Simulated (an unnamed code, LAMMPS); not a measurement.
**Amorphous 32Ga2O3-68GeO2 (mol %) (69 atoms) in motion**

Aim: follow amorphous 32Ga2O3-68GeO2 (mol %) (69 atoms) for a short time with forces from DFT, then look at structure and electrons in the last frame.

Program: the unnamed code. Level of theory: Kohn-Sham DFT, LDA, PAW (set soft_2), plane waves. Results are calculated unless marked as measured.

### 1. Set-up

The cell holds 69 atoms: 12 Ga, 13 Ge and 44 O. Its edges and angles: a = 10.144 Å, b = 10.144 Å, c = 10.144 Å, α = 90.0°, β = 90.0°, γ = 90.0°. 69 atoms (12 Fe, 13 Ge, 44 O) placed at random at 3.75 g/cm³, melted at 5000 K for 10 ps at fixed volume with the Morse and Coulomb pair potential with partial charges (Pedone, Malavasi, Menziani, Cormack and Segre, J. Phys. Chem. B 110, 11780 (2006)). Quenched from 5000 K to 300 K at 20 K/ps and fixed volume, held 5 ps, then minimised at fixed cell. Then Fe was replaced by Ga and the cell scaled by 1.006 (the potential has no terms for the new elements, so the cell is a start for a DFT relaxation).

Before any run, some limits are plain. The quench rate of 20 K/ps is orders of magnitude faster than experiment, which tends to freeze in extra defects. The network of bonds at the start is that of the classical potential that made the cell. The Brillouin zone is sampled at Γ only, in a cell whose shortest periodic width is 10 Å.

### 2. The classical run that made the cell

A classical potential supplies the starting structure, since it reaches far longer times than DFT.

This step: classical MD, Morse and Coulomb pair potential with partial charges (Pedone, Malavasi, Menziani, Cormack and Segre, J. Phys. Chem. B 110, 11780 (2006)) (LAMMPS 22 Jul 2025 - Update 4).

File in.lmp:

```
# melt-quench of Fe12Ge13O44
units metal
atom_style charge
boundary p p p
region box block 0 10.0833 0 10.0833 0 10.0833
create_box 3 box
mass 1 55.8450   # Fe
mass 2 72.6300   # Ge
mass 3 15.9990   # O
create_atoms 1 random 12 177685 NULL overlap 1.5 maxtry 2000
create_atoms 2 random 13 177692 NULL overlap 1.5 maxtry 2000
create_atoms 3 random 44 177699 NULL overlap 1.5 maxtry 2000
pair_style hybrid/overlay pedone 5.5 coul/long 8.0
pair_coeff * * coul/long
pair_coeff 1 3 pedone 0.418981 1.620376 2.382183 2   # Fe-O
pair_coeff 2 3 pedone 0.158118 2.294230 2.261313 5   # Ge-O
pair_coeff 3 3 pedone 0.042395 1.379316 3.618701 22   # O-O
set type 1 charge 1.8
set type 2 charge 2.4
set type 3 charge -1.2
kspace_style pppm 1.0e-4
neigh_modify delay 0 every 1 check yes
thermo_style custom step time temp pe press density
thermo_modify norm yes
timestep 0.002
thermo 100
min_style cg
minimize 1e-4 1e-4 200 2000
reset_timestep 0
velocity all create 5000 177686 mom yes dist gaussian
fix lim all nve/limit 0.05
fix lan all langevin 5000 5000 0.2 177687 zero yes
thermo 500
run 1000 post no
# [... 10 lines left out ...]
thermo 1250
fix md all nvt temp 300 300 0.2
run 2500 post no
unfix md
thermo 100
min_style cg
minimize 0 1e-3 2000 20000
write_dump all custom glass.dump id type xs ys zs modify sort id
```

The run is started by

```console
> lmp -in in.lmp -log none -nocite
```

Log:

```text
LAMMPS (22 Jul 2025 - Update 4)
Created orthogonal box = (0 0 0) to (10.0833 10.0833 10.0833)
Created 12 atoms
Created 13 atoms
Created 44 atoms
PPPM initialization ...
  G vector (1/distance) = 0.38947472
  grid = 12 12 12
  estimated relative force accuracy = 4.0435826e-05
   Step          Time           Temp          PotEng         Press         Density
         0   0              0             -2.9053546      560531.53      3.7549833
        91   0.182          0             -14.839558     -50657.991      3.7549833
Minimization stats:
  Stopping criterion = energy tolerance
[... 36 lines left out ...]
    125000   250            263.71647     -14.957458     -25520.121      3.7549833
    126000   252            266.68676     -14.959007     -33739.403      3.7549833
   Step          Time           Temp          PotEng         Press         Density
    126000   252            266.68676     -14.959007     -33739.403      3.7549833
    126012   252.024        266.68676     -14.997224     -33832.021      3.7549833
Minimization stats:
  Stopping criterion = linesearch alpha is zero
  Energy initial, next-to-last, final =
     -14.9590074026073  -14.9972236172035  -14.9972236172035
  Force two-norm initial, final = 10.885933 0.92478219
  Iterations, force evaluations = 12 59
```

Hardware: 1 thread of Arm Neoverse V2, shared host.

### 3. Single point at the start

A single point comes first, to see the forces before anything moves.

File input.yaml:

```yaml
crystal:
  lattice:
    - [10.1438, 0.0, 0.0]
    - [0.0, 10.1438, 0.0]
    - [0.0, 0.0, 10.1438]
  atoms:
    - { symbol: Ga, position: [0.37291, 0.11425, 0.3685] }
    - { symbol: Ga, position: [0.43854, 0.61713, 0.29339] }
    - { symbol: Ga, position: [0.62874, 0.93403, 0.39986] }
    - { symbol: Ga, position: [0.47229, 0.7781, 0.60348] }
    - { symbol: Ga, position: [0.81809, 0.94664, 0.64374] }
    - { symbol: Ga, position: [0.67682, 0.66429, 0.46636] }
    - { symbol: Ga, position: [0.6632, 0.40652, 0.97536] }
    - { symbol: Ga, position: [0.69045, 0.57491, 0.74604] }
    - { symbol: Ga, position: [0.80863, 0.24208, 0.79496] }
    - { symbol: Ga, position: [0.12632, 0.05831, 0.20143] }
    - { symbol: Ga, position: [0.59124, 0.36166, 0.25966] }
    - { symbol: Ga, position: [0.63482, 0.11442, 0.09281] }
    - { symbol: Ge, position: [0.90665, 0.74476, 0.26706] }
    - { symbol: Ge, position: [0.56398, 0.1509, 0.64106] }
    - { symbol: Ge, position: [0.36932, 0.99697, 0.83497] }
    - { symbol: Ge, position: [0.03757, 0.03133, 0.86398] }
    - { symbol: Ge, position: [0.79907, 0.82799, 0.96676] }
    - { symbol: Ge, position: [0.84655, 0.17984, 0.37041] }
    - { symbol: Ge, position: [0.48129, 0.42223, 0.52338] }
    - { symbol: Ge, position: [0.36284, 0.44967, 0.81501] }
    - { symbol: Ge, position: [0.42128, 0.90264, 0.14638] }
    - { symbol: Ge, position: [0.92304, 0.48859, 0.48428] }
    - { symbol: Ge, position: [0.1226, 0.89922, 0.48064] }
    - { symbol: Ge, position: [0.34053, 0.32451, 0.11081] }
    - { symbol: Ge, position: [0.22304, 0.5985, 0.58082] }
    - { symbol: O, position: [0.3441, 0.54381, 0.46818] }
    - { symbol: O, position: [0.58717, 0.50609, 0.39334] }
    - { symbol: O, position: [0.22398, 0.03218, 0.45338] }
    - { symbol: O, position: [0.38444, 0.46411, 0.19741] }
    - { symbol: O, position: [0.0339, 0.83477, 0.34201] }
    - { symbol: O, position: [0.91477, 0.58976, 0.34282] }
    - { symbol: O, position: [0.80403, 0.5731, 0.57489] }
    - { symbol: O, position: [0.77526, 0.05018, 0.45608] }
    - { symbol: O, position: [0.98547, 0.12121, 0.3012] }
    - { symbol: O, position: [0.5012, 0.7694, 0.41701] }
    - { symbol: O, position: [0.45636, 0.28817, 0.39799] }
    - { symbol: O, position: [0.78073, 0.42489, 0.81689] }
    - { symbol: O, position: [0.37638, 0.37675, 0.65802] }
    - { symbol: O, position: [0.71721, 0.21004, 0.25984] }
    - { symbol: O, position: [0.88974, 0.76497, 0.10024] }
    - { symbol: O, position: [0.27579, 0.58285, 0.74379] }
    - { symbol: O, position: [0.07606, 0.52378, 0.54901] }
    - { symbol: O, position: [0.50172, 0.26022, 0.10545] }
    - { symbol: O, position: [0.9934, 0.9175, 0.5887] }
    - { symbol: O, position: [0.87858, 0.32765, 0.45271] }
    - { symbol: O, position: [0.45566, 0.12846, 0.76953] }
    - { symbol: O, position: [0.51852, 0.00604, 0.24942] }
    - { symbol: O, position: [0.72662, 0.71314, 0.86557] }
    - { symbol: O, position: [0.45412, 0.74113, 0.1568] }
    - { symbol: O, position: [0.71262, 0.09678, 0.70715] }
    - { symbol: O, position: [0.27053, 0.9349, 0.21398] }
    - { symbol: O, position: [0.20016, 0.00133, 0.82011] }
    - { symbol: O, position: [0.54314, 0.59478, 0.62326] }
    - { symbol: O, position: [0.70119, 0.94531, 0.04266] }
    - { symbol: O, position: [0.71862, 0.22308, 0.96153] }
    - { symbol: O, position: [0.52375, 0.47392, 0.86847] }
    - { symbol: O, position: [0.67749, 0.47289, 0.13961] }
    - { symbol: O, position: [0.75441, 0.79088, 0.33769] }
    - { symbol: O, position: [0.50822, 0.04809, 0.51509] }
    - { symbol: O, position: [0.05331, 0.05256, 0.03101] }
    - { symbol: O, position: [0.26438, 0.20426, 0.20424] }
    - { symbol: O, position: [0.22366, 0.7664, 0.538] }
    - { symbol: O, position: [0.42722, 0.86672, 0.74685] }
    - { symbol: O, position: [0.29875, 0.36662, 0.95126] }
    - { symbol: O, position: [0.4173, 0.98448, 0.9981] }
    - { symbol: O, position: [0.90232, 0.91645, 0.85299] }
    - { symbol: O, position: [0.67674, 0.82724, 0.58945] }
    - { symbol: O, position: [0.60836, 0.31172, 0.59939] }
    - { symbol: O, position: [0.97171, 0.164, 0.78336] }
kpoints:
  mp_grid: { grid: [1, 1, 1] }
hamiltonian:
  xc: lda
scf:
  occupations: { method: fixed }
output:
  forces: true
```

The run is started by

```console
> dft run input.yaml --threads 4 --pin off --max-ram 8192MiB --backend cpu --events-out ev --progress --plain --runs-dir out
```

Log:

```text
Engine: dft, aarch64-unknown-linux-gnu
Pseudopotentials: kind: paw
Pseudopotential: Ga, paw, valence charge 13, recommended cutoff 420 eV (normal), Ga.paw
Pseudopotential: Ge, paw, valence charge 14, recommended cutoff 420 eV (normal), Ge.paw
Pseudopotential: O, paw, valence charge 6, recommended cutoff 420 eV (normal), O.paw
[... 3 lines on functional and potentials left out ...]
Crystal: 69 atoms, lattice volume = 1043.763 Å³
Basis set: ecut = 420 eV, 20341 PW (Γ)
Bands: 370, of which v1, the nominal top of the filled ones, is band 301 counted from 1 (300 counted from 0)
Symmetry: 1 space group operations
Space group: P1 (ITA 1), of the structure as read, at distance tolerance 1.0e-4 Å
k-points: 1
[... 10 lines on functional and potentials left out ...]
Initial density: superposition of atomic densities (neutral atoms: chi_scale 0, normalization atom), corrected by the library's trained network
Initial wavefunctions: pseudopotential atomic-orbital guess
Functional: x = slater, c = lda
SCF iter   1: F=—  HF=-123712.687857 eV  |F-HF|=—  |Δ(HF+E_count)|=         —  Δρ=1.54e-2  dr2=2.20e0  ethr=1.77e-3  ⟨swp⟩=5.0  Hψ=1179  notcnv=0  defer=67
preconditioner: auto → Resta (q_TF=auto, 2.489 Å⁻¹)  ε∞=3.2  [insulator: Δε(μ)=1.047 eV  Ē_g=18.804 eV  n_scr=256 (ndim 8)  ℏωp=28.2 eV  f_vac=0.258  ε∞_Penn≈3.2  vacuum switching on, ρ_ref=2.6e-2 e/Å³]
SCF iter   2: F=—  HF=-123712.076719 eV  |F-HF|=—  |Δ(HF+E_count)|=   6.11e-1  Δρ=3.90e-3  dr2=6.33e-2  ethr=3.66e-4  ⟨swp⟩=2.0  Hψ=530  notcnv=0  defer=67
SCF iter   3: F=—  HF=-123712.059983 eV  |F-HF|=—  |Δ(HF+E_count)|=   1.67e-2  Δρ=1.63e-3  dr2=1.85e-2  ethr=1.05e-5  ⟨swp⟩=2.0  Hψ=519  notcnv=0  defer=67
SCF iter   4: F=—  HF=-123712.057323 eV  |F-HF|=—  |Δ(HF+E_count)|=   2.66e-3  Δρ=1.03e-3  dr2=8.39e-3  ethr=3.07e-6  ⟨swp⟩=2.0  Hψ=523  notcnv=0  defer=67
SCF iter   5: F=—  HF=-123712.054717 eV  |F-HF|=—  |Δ(HF+E_count)|=   2.61e-3  Δρ=1.97e-4  dr2=3.35e-4  ethr=1.39e-6  ⟨swp⟩=2.0  Hψ=519  notcnv=0  defer=67
SCF iter   6: F=—  HF=-123712.054626 eV  |F-HF|=—  |Δ(HF+E_count)|=   9.07e-5  Δρ=7.23e-5  dr2=5.78e-5  ethr=5.56e-8  ⟨swp⟩=2.0  Hψ=608  notcnv=0  defer=63
SCF iter   7: F=—  HF=-123712.055824 eV  |F-HF|=—  |Δ(HF+E_count)|=   1.20e-3  Δρ=3.09e-5  dr2=9.61e-6  ethr=9.60e-9  ⟨swp⟩=2.0  Hψ=564  notcnv=0  defer=63
SCF iter   8: F=—  HF=-123712.055823 eV  |F-HF|=—  |Δ(HF+E_count)|=   1.62e-6  Δρ=9.55e-6  dr2=9.48e-7  ethr=1.60e-9  ⟨swp⟩=2.0  Hψ=608  notcnv=0  defer=63
SCF iter   9: F=—  HF=-123712.055823 eV  |F-HF|=—  |Δ(HF+E_count)|=   5.11e-8  Δρ=3.91e-6  dr2=1.40e-7  ethr=1.58e-10  ⟨swp⟩=2.0  Hψ=533  notcnv=0  defer=63
SCF iter  10: F=-123712.055823 eV  HF=-123712.055823 eV  |F-HF|=2.39e-8  |Δ(HF+E_count)|=   2.06e-8  Δρ=2.06e-6  dr2=3.63e-8  ethr=1.66e-11  ⟨swp⟩=4.0  Hψ=1095  notcnv=0
SCF 1 converged in 10 iterations: F = -123712.055823 eV  dr2 = 3.63e-8
  greatest PAW one-centre occupation: 0.999 electrons in one spin orbital (limit 2), on the Ge atom at site 18 (counted from 0), in its partial waves of l = 2
SCF converged after 10 iterations
Free energy (F): -123712.055823 eV
Harris-Foulkes:  -123712.055823 eV  (|F-HF|=2.39e-8)
Internal energy: -123712.055823 eV  (E = F + TS)
E sigma→0 (E₀):  -123712.055823 eV
Fermi energy:    3.561455 eV
--- Per-component energies (eV) ---
  E_band       = -5140.948951
  E_kinetic    = 10469.682797
  E_local      = -103270.173222  (includes V_loc(G=0)·N_el)
  E_nonlocal   = 12998.524458
  E_hartree    = 45640.670123
  E_xc         = -4912.469715
  E_vxc        = -5556.847240  (∫ρ·V_xc dr)
  E_paw        = -54879.457518  (= ΣΔE_a)
  E_vpaw       = -11063.599905  (= ΣTr[D̂ρ^β])
  E_aug_tail   = 0.113338  (compensation charges beyond the density's cutoff)
  E_ewald      = -29808.760629
  E_core_change = 49.814545  (= ΣΔE_core)
  E_smearing   = -0.000000  (= −TS)
  E_closure    = -0.000000  (closes the sum)
  Σ components = -123712.055823   (vs F -123712.055823, Δ=0.00e0)
--- Forces (eV/Å), atoms counted from 1 ---
  atom   1  Ga     0.14644010     0.25564084     0.36976924
  atom   2  Ga    -0.45823256    -0.13669399    -0.34450487
  atom   3  Ga     0.49022405     0.28334750     0.59446837
  atom   4  Ga     0.64593679     0.36615984     0.40084504
  atom   5  Ga     0.29155897     0.17379170    -1.02487687
  atom   6  Ga     0.58959877     0.59322950     0.20291322
  atom   7  Ga    -0.17275729    -0.75351191     0.39219360
  atom   8  Ga    -0.00376055    -0.36022373     0.44471044
  atom   9  Ga    -0.24862970    -0.88672848     1.32824574
  atom  10  Ga    -0.13667447     0.33080002    -1.43471869
  atom  11  Ga     0.10824589    -0.36368981    -1.11967644
  atom  12  Ga     1.00106065     0.30063516    -0.52994000
  atom  13  Ge    -0.00497049     0.41501241     1.31802724
  atom  14  Ge    -0.57950782     0.47554824    -0.70640718
[...]
atom  68  O      0.51011753     0.34159400     0.00322183
  atom  69  O     -0.82243596     1.08821079    -0.71183925
  max |Σ_I F_I| component: 7.66e-5 eV/Å
```

The job ended after 8.3 s (4 threads of Arm Neoverse V2, shared host; peak memory 1.3 GiB).

Numbers from this run:

```
free energy            : -123712.0558 eV
free energy per atom   : -1792.9283 eV/atom
SCF cycles             : 10
r.m.s. force component : 0.8045 eV/Å
longest force          : 2.381 eV/Å
Fermi energy           : 3.561 eV
```

The r.m.s. force component of 0.80 eV/Å sets the starting point.

Neighbours are counted within 2.27 Å (O-Ge), 2.48 Å (O-Ga).

Length of the force by element and coordination:

| element | coordination | atoms | mean length of the force (eV/Å) | spread | least | most |
| --- | --- | --- | --- | --- | --- | --- |
| Ga | all | 12 | 0.963 | 0.340 | 0.473 | 1.62 |
| Ga | 4 | 4 | 1.20 | 0.350 | 0.844 | 1.62 |
| Ga | 5 | 5 | 0.777 | 0.289 | 0.473 | 1.17 |
| Ga | 6 | 3 | 0.955 | 0.162 | 0.821 | 1.18 |
| Ge | all | 13 | 1.18 | 0.405 | 0.287 | 1.97 |
| Ge | 4 | 12 | 1.16 | 0.417 | 0.287 | 1.97 |
| Ge | 6 | 1 | 1.39 | 0 | 1.39 | 1.39 |
| O | all | 44 | 1.43 | 0.493 | 0.614 | 2.38 |
| O | 2 | 24 | 1.35 | 0.463 | 0.614 | 2.38 |
| O | 3 | 15 | 1.64 | 0.493 | 0.639 | 2.20 |
| O | 4 | 5 | 1.22 | 0.421 | 0.754 | 1.80 |

[end of part 1 of 3]

[Logs are printed without paths, hosts, clocks, repeated set-up lines and the standing remarks that a program may print on its own settings, such as how far it seeks lower states.]

[Hosts, paths, dates, database ids (printed as entryN), source tags and the programs' standing remarks are cut or masked in the printed files.]
